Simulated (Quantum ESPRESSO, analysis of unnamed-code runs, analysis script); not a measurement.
**O_i in Al2O3 (R-3c): levels at two cutoffs (Quantum ESPRESSO)**

Aim: the levels and formation energies of O_i in Al2O3 (R-3c), first at a low plane-wave cutoff, which gives cheap structures, then at a higher one. The model is a cell of 80 host atoms with 1 O put in.

Program: Quantum ESPRESSO 7.5. Level of theory: two cutoffs on one cell. Results are calculated unless marked as measured.

### Step 1. Set-up

The cell holds 81 atoms: 32 Al and 49 O. Cell: a = 10.292 Å, b = 10.292 Å, c = 10.292 Å, α = 55.4°, β = 55.4°, γ = 55.4°. It derives from Al2O3 (space group R-3c). Nearest the centre at fractional (0.275, 0.255, 0.230): O81 at 0.00 Å, Al1 at 1.86 Å, O8 at 1.86 Å, O6 at 1.86 Å, O10 at 1.86 Å, Al4 at 2.02 Å, O5 at 2.13 Å, O7 at 2.13 Å.

As a file:

```xyz
81
Lattice="4.7800 2.7597 8.6863 -4.7800 2.7597 8.6863 0.0000 -5.5194 8.6863" Properties=species:S:1:pos:R:3 pbc="T T T"
Al    0.0000    0.0000    8.4414
Al    0.0000    0.0000   11.1028
Al    0.0000    0.0000    1.9266
Al    0.0000    0.0000    4.5881
O     0.9290   -1.3799    5.4289
O     1.6595    0.1146    7.6005
O    -1.6595   -0.1146    5.4289
O     0.7305    1.4945    5.4289
O    -0.7305   -1.4945    7.6005
O    -0.9290    1.3799    7.6005
Al    0.0000   -2.7597   12.7845
Al    0.0000   -2.7597   15.4459
Al    0.0000   -2.7597    6.2698
Al    0.0000   -2.7597    8.9312
O     0.9290   -4.1396    9.7721
O     1.6595   -2.6451   11.9436
O    -1.6595   -2.8743    9.7721
O     0.7305   -1.2653    9.7721
O    -0.7305   -4.2542   11.9436
O    -0.9290   -1.3799   11.9436
Al   -2.3900    1.3799   12.7845
Al   -2.3900    1.3799   15.4459
Al   -2.3900    1.3799    6.2698
Al   -2.3900    1.3799    8.9312
O    -1.4610    0.0000    9.7721
O    -0.7305    1.4945   11.9436
O    -4.0495    1.2653    9.7721
O    -1.6595    2.8743    9.7721
O    -3.1205   -0.1146   11.9436
O    -3.3190    2.7597   11.9436
Al   -2.3900   -1.3799   17.1276
Al   -2.3900   -1.3799   19.7891
Al   -2.3900   -1.3799   10.6129
Al   -2.3900   -1.3799   13.2744
O    -1.4610   -2.7597   14.1152
O    -0.7305   -1.2653   16.2868
O    -4.0495   -1.4945   14.1152
O    -1.6595    0.1146   14.1152
O    -3.1205   -2.8743   16.2868
O    -3.3190    0.0000   16.2868
Al    2.3900    1.3799   12.7845
Al    2.3900    1.3799   15.4459
Al    2.3900    1.3799    6.2698
Al    2.3900    1.3799    8.9312
O     3.3190    0.0000    9.7721
O     4.0495    1.4945   11.9436
O     0.7305    1.2653    9.7721
O     3.1205    2.8743    9.7721
O     1.6595   -0.1146   11.9436
O     1.4610    2.7597   11.9436
Al    2.3900   -1.3799   17.1276
Al    2.3900   -1.3799   19.7891
Al    2.3900   -1.3799   10.6129
Al    2.3900   -1.3799   13.2744
O     3.3190   -2.7597   14.1152
O     4.0495   -1.2653   16.2868
O     0.7305   -1.4945   14.1152
O     3.1205    0.1146   14.1152
O     1.6595   -2.8743   16.2868
O     1.4610    0.0000   16.2868
Al    0.0000    2.7597   17.1276
Al    0.0000    2.7597   19.7891
Al    0.0000    2.7597   10.6129
Al    0.0000    2.7597   13.2744
O     0.9290    1.3799   14.1152
O     1.6595    2.8743   16.2868
O    -1.6595    2.6451   14.1152
O     0.7305    4.2542   14.1152
O    -0.7305    1.2653   16.2868
O    -0.9290    4.1396   16.2868
Al    0.0000    0.0000   21.4708
Al    0.0000    0.0000   24.1322
Al    0.0000    0.0000   14.9561
Al    0.0000    0.0000   17.6175
O     0.9290   -1.3799   18.4584
O     1.6595    0.1146   20.6299
O    -1.6595   -0.1146   18.4584
O     0.7305    1.4945   18.4584
O    -0.7305   -1.4945   20.6299
O    -0.9290    1.3799   20.6299
O     0.0954    0.1946    6.5974
```

Screening for the image-charge correction: ε∞ = (3.30, 3.30, 3.26) along x, y and z, ε0 = (9.71, 9.71, 11.85) along x, y and z, from a response run on this crystal (DFPT, PBEsol, ph.x of Quantum ESPRESSO) at that run's own cell.

The cell's shortest repeat is 9.6 Å.

### Step 2. The charge states at 27 Ry

Each charge needs its own total energy at its own relaxed structure. The first state starts from small random displacements of the atoms near the defect, and the others from the structure of a charge already relaxed. A uniform background keeps charged cells neutral.

Method: Quantum ESPRESSO plane-wave DFT, PBEsol, GBRV 1.5 PBEsol potentials. One state in full; the table below says how the others differ.

Contents of pw.in:

```
&CONTROL
  calculation = 'relax'
  prefix = 'pwscf'
  outdir = './tmp'
  pseudo_dir = './pseudo'
  tprnfor = .true.
  disk_io = 'low'
  nstep = 70
  forc_conv_thr = 0.0019
  etot_conv_thr = 0.0001
/
&SYSTEM
  ibrav = 0
  nat = 81
  ntyp = 2
  ecutwfc = 27
  ecutrho = 216
  nbnd = 200
  occupations = 'smearing'
  smearing = 'fd'
  degauss = 0.00073499
  tot_charge = -2
  nosym = .true.
/
&ELECTRONS
  conv_thr = 8d-08
  electron_maxstep = 100
  mixing_beta = 0.5
/
&IONS
  ion_dynamics = 'bfgs'
/
ATOMIC_SPECIES
Al    26.9815 al_pbesol_v1.uspp.F.UPF
O     15.9990 o_pbesol_v1.2.uspp.F.UPF
CELL_PARAMETERS angstrom
   4.7799813494    2.7597235716    8.6862846280
  -4.7799813494    2.7597235716    8.6862846280
   0.0000000000   -5.5194471434    8.6862846280
ATOMIC_POSITIONS crystal
Al     0.3194272011    0.3290178501    0.3255058548
Al     0.4260658102    0.4260658102    0.4260658102
[... 1 atom line left out ...]
Al     0.1703222722    0.1805960476    0.1763612104
O      0.2235267458    0.0234535545    0.3732039710
O      0.4776243304    0.1244211718    0.2728557243
O      0.0339536610    0.3718860426    0.2194733766
O      0.3689905847    0.2249400781    0.0311330674
O      0.1244406594    0.2748562435    0.4701049243
O      0.2768552032    0.4774358628    0.1251578646
[... 1 atom line left out ...]
Al     0.4289855308    0.4249805486    0.9293346648
[... 9 atom lines left out ...]
Al     0.4220800184    0.9238769062    0.4272678378
[... 20 atom lines left out ...]
Al     0.5765717536    0.0676149001    0.0758078303
[... 37 atom lines left out ...]
O      0.2705985988    0.2586650258    0.2269135572
K_POINTS crystal
1
0.25 0.25 0.25 1.0
```

Contents of pp_potential.in:

```
&INPUTPP
  prefix = 'pwscf'
  outdir = './tmp'
  filplot = 'potential.dat'
  plot_num = 11
/
&PLOT
  nfile = 1
  filepp(1) = 'potential.dat'
  iflag = 3
  output_format = 6
  fileout = 'potential.cube'
/
```

On the command line:

```console
$ OMP_NUM_THREADS=1 mpirun -n 4 pw.x -in pw.in > pw.out
$ OMP_NUM_THREADS=1 mpirun -n 4 pp.x -in pp_potential.in > pp_potential.out
```

What it wrote:

```text
[shortened: banners, details of potentials and solvers, and blank lines are left out]
     one sub-group per band group will be used
     scalapack distributed-memory algorithm (size of sub-group:  2*  2 procs)
     bravais-lattice index     =            0
     lattice parameter (alat)  =      19.4482  a.u.
     unit-cell volume          =    4639.5269 (a.u.)^3
     number of atoms/cell      =           81
     number of atomic types    =            2
     number of electrons       =       392.00
     number of Kohn-Sham states=          200
     kinetic-energy cutoff     =      27.0000  Ry
     charge density cutoff     =     216.0000  Ry
     scf convergence threshold =      8.0E-08
     mixing beta               =       0.5000
     number of iterations used =            8  plain     mixing
     energy convergence thresh.=      1.0E-04
     force convergence thresh. =      1.9E-03
     Exchange-correlation= SLA  PW   PSX  PSC
                           (   1   4  10   8   0   0   0)
[...]
total energy              =   -1800.20813928 Ry
     estimated scf accuracy    <          4.9E-09 Ry
     iteration #  6     ecut=    27.00 Ry     beta= 0.50
[...]
k = 0.0000 0.0000 0.2962 ( 10941 PWs)   bands (ev):
   -11.5797 -11.0602 -10.6360 -10.6248 -10.5676 -10.5339 -10.5078 -10.4371
[...]
the Fermi energy is     9.4640 ev
!    total energy              =   -1800.20813928 Ry
     estimated scf accuracy    <          1.9E-10 Ry
[...]
convergence has been achieved in   6 iterations
     Forces acting on atoms (cartesian axes, Ry/au):
     atom    1 type  1   force =     0.00003956    0.00019238   -0.00057760
[...]
Total force =     0.004779     Total SCF correction =     0.000034
[...]
bfgs converged in  40 scf cycles and  39 bfgs steps
[...]
End of BFGS Geometry Optimization
     Final energy             =   -1800.2081392829 Ry
[...]
ATOMIC_POSITIONS (crystal)
Al               0.3258330426        0.3146083623        0.3017019469
[...]
JOB DONE.
```

The job ended after 31 min (4 MPI ranks of Arm Neoverse V1, shared host; peak memory 1.5 GiB; 2.1 h of CPU time).

The runs, on 4 MPI ranks of Arm Neoverse V1, shared host:

```
charge  moment held (μB)                k-points   occupations        outcome  force calls  largest force component (eV/Å)     time
    −2           no spin  one point at (¼, ¼, ¼)         fixed  not converged            -                               -  6.9 min
    −2           no spin  one point at (¼, ¼, ¼)  0.01 eV wide      converged           40                           0.028   31 min
     0           no spin  one point at (¼, ¼, ¼)         fixed      converged           21                           0.027   17 min
    −1                 1  one point at (¼, ¼, ¼)         fixed      converged           13                           0.028   24 min
    +1                 1  one point at (¼, ¼, ¼)         fixed      converged           12                           0.030   21 min
```

### Step 3. The charge states at 40 Ry

Each charge needs its own total energy at its own relaxed structure. These runs start from structures relaxed at a lower cutoff in the same cell. A uniform background keeps charged cells neutral.

Method: Quantum ESPRESSO plane-wave DFT, PBEsol, GBRV 1.5 PBEsol potentials. One state in full; the table below says how the others differ.

Contents of pw.in:

```
&CONTROL
  calculation = 'relax'
  prefix = 'pwscf'
  outdir = './tmp'
  pseudo_dir = './pseudo'
  tprnfor = .true.
  disk_io = 'low'
  nstep = 70
  forc_conv_thr = 0.00097
  etot_conv_thr = 0.0001
/
&SYSTEM
  ibrav = 0
  nat = 81
  ntyp = 2
  ecutwfc = 40
  ecutrho = 324
  nbnd = 200
  occupations = 'smearing'
  smearing = 'fd'
  degauss = 0.00073499
  tot_charge = -2
  nosym = .true.
/
&ELECTRONS
  conv_thr = 8d-08
  electron_maxstep = 100
  mixing_beta = 0.5
/
&IONS
  ion_dynamics = 'bfgs'
/
ATOMIC_SPECIES
Al    26.9815 al_pbesol_v1.uspp.F.UPF
O     15.9990 o_pbesol_v1.2.uspp.F.UPF
CELL_PARAMETERS angstrom
   4.7799813494    2.7597235716    8.6862846280
  -4.7799813494    2.7597235716    8.6862846280
   0.0000000000   -5.5194471434    8.6862846280
ATOMIC_POSITIONS crystal
Al     0.3258330426    0.3146083623    0.3017019469
Al     0.4219991289    0.4241777078    0.4229478046
[... 1 atom line left out ...]
Al     0.1931051443    0.1828332066    0.1725498392
O      0.2219451696    0.0224688871    0.3818365922
O      0.4901378948    0.1015855381    0.3099562998
O      0.0212250520    0.3823261568    0.2235859266
O      0.4006580242    0.1219843748   -0.0050116732
O      0.1240256754    0.2797047163    0.4694939076
O      0.2666164085    0.5107584521    0.1216907654
[... 1 atom line left out ...]
Al     0.4175409426    0.4331990530    0.9398261893
[... 10 atom lines left out ...]
Al     0.0708823915    0.5831207273    0.0784840009
[... 19 atom lines left out ...]
Al     0.5534993142    0.0807379484    0.0705540414
[... 37 atom lines left out ...]
O      0.3459144430    0.2579626686    0.1321042030
K_POINTS crystal
1
0.25 0.25 0.25 1.0
```

pp_potential.in is that of step 2.

What it wrote:

```text
[shortened: banners, details of potentials and solvers, and blank lines are left out]
[banner, memory and clock lines left out]
     one sub-group per band group will be used
     bravais-lattice index     =            0
     lattice parameter (alat)  =      19.4482  a.u.
     unit-cell volume          =    4639.5269 (a.u.)^3
     number of atoms/cell      =           81
     number of atomic types    =            2
     number of electrons       =       392.00
     number of Kohn-Sham states=          200
     kinetic-energy cutoff     =      40.0000  Ry
     charge density cutoff     =     324.0000  Ry
     scf convergence threshold =      8.0E-08
     mixing beta               =       0.5000
     number of iterations used =            8  plain     mixing
     energy convergence thresh.=      1.0E-04
     force convergence thresh. =      9.7E-04
     Exchange-correlation= SLA  PW   PSX  PSC
                           (   1   4  10   8   0   0   0)
[...]
energy             new  =   -1801.5512573819 Ry
     new trust radius        =       0.0028455847 bohr
[...]
ATOMIC_POSITIONS (crystal)
Al               0.3258416936        0.3145935846        0.3016756521
[...]
Self-consistent Calculation
[...]
k = 0.0000 0.0000 0.2962 ( 19818 PWs)   bands (ev):
   -11.5345 -11.0124 -10.5852 -10.5757 -10.5164 -10.4830 -10.4560 -10.3860
[...]
the Fermi energy is     9.4743 ev
!    total energy              =   -1801.55143328 Ry
[...]
convergence has been achieved in   6 iterations
     Forces acting on atoms (cartesian axes, Ry/au):
     atom    1 type  1   force =     0.00045432    0.00014246   -0.00060281
[...]
Total force =     0.004081     Total SCF correction =     0.000023
[...]
bfgs converged in   3 scf cycles and   2 bfgs steps
[...]
End of BFGS Geometry Optimization
     Final energy             =   -1801.5514332787 Ry
[...]
ATOMIC_POSITIONS (crystal)
Al               0.3258639972        0.3145418276        0.3016346114
```

Run time: 3.7 min. Hardware: 4 MPI ranks; peak memory 1.9 GiB; 15 min of CPU time.

The runs, on 4 MPI ranks of Arm Neoverse V1, shared host:

| charge | moment held (μB) | k-points | occupations | outcome | force calls | largest force component (eV/Å) | time |
| --- | --- | --- | --- | --- | --- | --- | --- |
| −2 | no spin | one point at (¼, ¼, ¼) | 0.01 eV wide | converged | 3 | 0.024 | 3.7 min |
| 0 | no spin | one point at (¼, ¼, ¼) | fixed | converged | 4 | 0.015 | 4.8 min |
| −1 | 1 | one point at (¼, ¼, ¼) | fixed | converged | 5 | 0.020 | 12 min |
| +1 | 1 | one point at (¼, ¼, ¼) | fixed | converged | 4 | 0.012 | 11 min |

### Step 4. Corrections

A charged cell interacts with its periodic copies and the background. The energy of a point charge, screened by the host's static dielectric constant, removes the leading part. The potential at far atoms (Gaussian weight of 0.7 Å), less the host's and less the model's, gives a shift, which enters times the charge. Each cutoff has its own host run, band edges and elemental references.

The cutoff of 27 Ry, by state, in eV:

| charge | moment (μB) | energy over the host, electrons at the valence top | point-charge term | shift at far sites | its spread | correction |
| --- | --- | --- | --- | --- | --- | --- |
| −2 | 0 | -426.820 | 0.908 | 0.227 | 0.216 | 0.455 |
| 0 | 0 | -432.550 | 0.000 | 0.113 | 0.054 | 0.000 |
| −1 | 1 | -429.226 | 0.227 | 0.165 | 0.077 | 0.062 |
| +1 | 1 | -433.209 | 0.227 | 0.065 | 0.087 | 0.292 |

The cutoff of 40 Ry, by state, in eV:

```
charge  moment (μB)  energy over the host, electrons at the valence top  point-charge term  shift at far sites  its spread  correction
    −2            0                                            -427.176              0.908               0.227       0.217       0.454
     0            0                                            -432.920              0.000               0.115       0.055       0.000
    −1            1                                            -429.603              0.227               0.163       0.077       0.064
    +1            1                                            -433.565              0.227               0.066       0.088       0.293
```

### Step 5. Side by side

Gap and levels in eV, each from its own valence top; in brackets without the correction:

```
cutoff    gap         (+1/0)         (0/−1)        (−1/−2)
 27 Ry  5.941  0.367 (0.659)  3.386 (3.324)  2.799 (2.406)
 40 Ry  5.988  0.352 (0.645)  3.381 (3.317)  2.817 (2.427)
```

Formation energies in eV, Fermi level at the valence top, the exchanged atoms taken from or given to their elements:

```csv
charge,27 Ry,40 Ry,difference
+1,3.141,3.178,0.037
0,3.507,3.530,0.023
−1,6.893,6.911,0.018
−2,9.692,9.728,0.036
```

### Step 6. What came out

- difference in the gap: 0.047 eV
- largest difference in a level: 0.018 eV
- largest difference in a formation energy: 0.037 eV

The corrected levels differ by at most 0.018 eV, at (−1/−2), the gaps by 0.047 eV and the formation energies by 0.037 eV. The cutoff of 27 Ry gives (+1/0) at 0.37 and (0/−2) at 3.09 eV above the valence top, in a gap of 5.94 eV (charges −2 to +1 were run). The cutoff of 40 Ry gives (+1/0) at 0.35 and (0/−2) at 3.10 eV above the valence top, in a gap of 5.99 eV (charges −2 to +1 were run). From the first structures the second relaxations gained at most 0.003 eV. The remarks that follow take the numbers of the cutoff of 40 Ry. The step into charge −1 lies higher than the step out of it, so by these energies that charge is never the lowest (negative-U order). The largest move off an ideal site is 1.0 Å at charge −1 and 1.2 Å at +1; each charge was relaxed from one start, so a lower structure may have been missed. The added atom ends up to 1.1 Å from its starting site, where the model charge stands; other sites weren't tried, so a charge may sit in a place that isn't its lowest. The potential shift scatters over the far sites; times the charge that is up to 0.43 eV, a measure of how far the corrections hold. Under O-rich conditions the lowest formation energy of the charges run is negative for Fermi levels from 4.87 to 5.99 eV. The elemental reference is the O2 molecule, taken at 0 K, with no correction of the binding and no zero-point energy. Core time for the states listed: 6.7 h with the cutoff of 27 Ry, the first from displaced ideal sites and the others chained to it, 2.1 h with the cutoff of 40 Ry from relaxed ones, on shared hosts. Two cutoffs alone don't show that the higher one is converged. What this leaves open: one k-point off the zone centre stands for the whole zone; PBEsol makes the gap too small and tends to spread out bound carriers.

[Logs are printed without paths, hosts, clocks, repeated set-up lines and the standing remarks that a program may print on its own settings, such as how far it seeks lower states.]

[Hosts, paths, dates, database ids (printed as entryN), source tags and the programs' standing remarks are cut or masked in the printed files.]

[Where a table of states has a column of steps, it counts the stored structures, which are thinned; the runs took as many ionic steps or more.]

[For some hosts the program warned that the k-mesh of the response run may be too coarse for force constants and the static dielectric constant; such warnings are not shown here.]
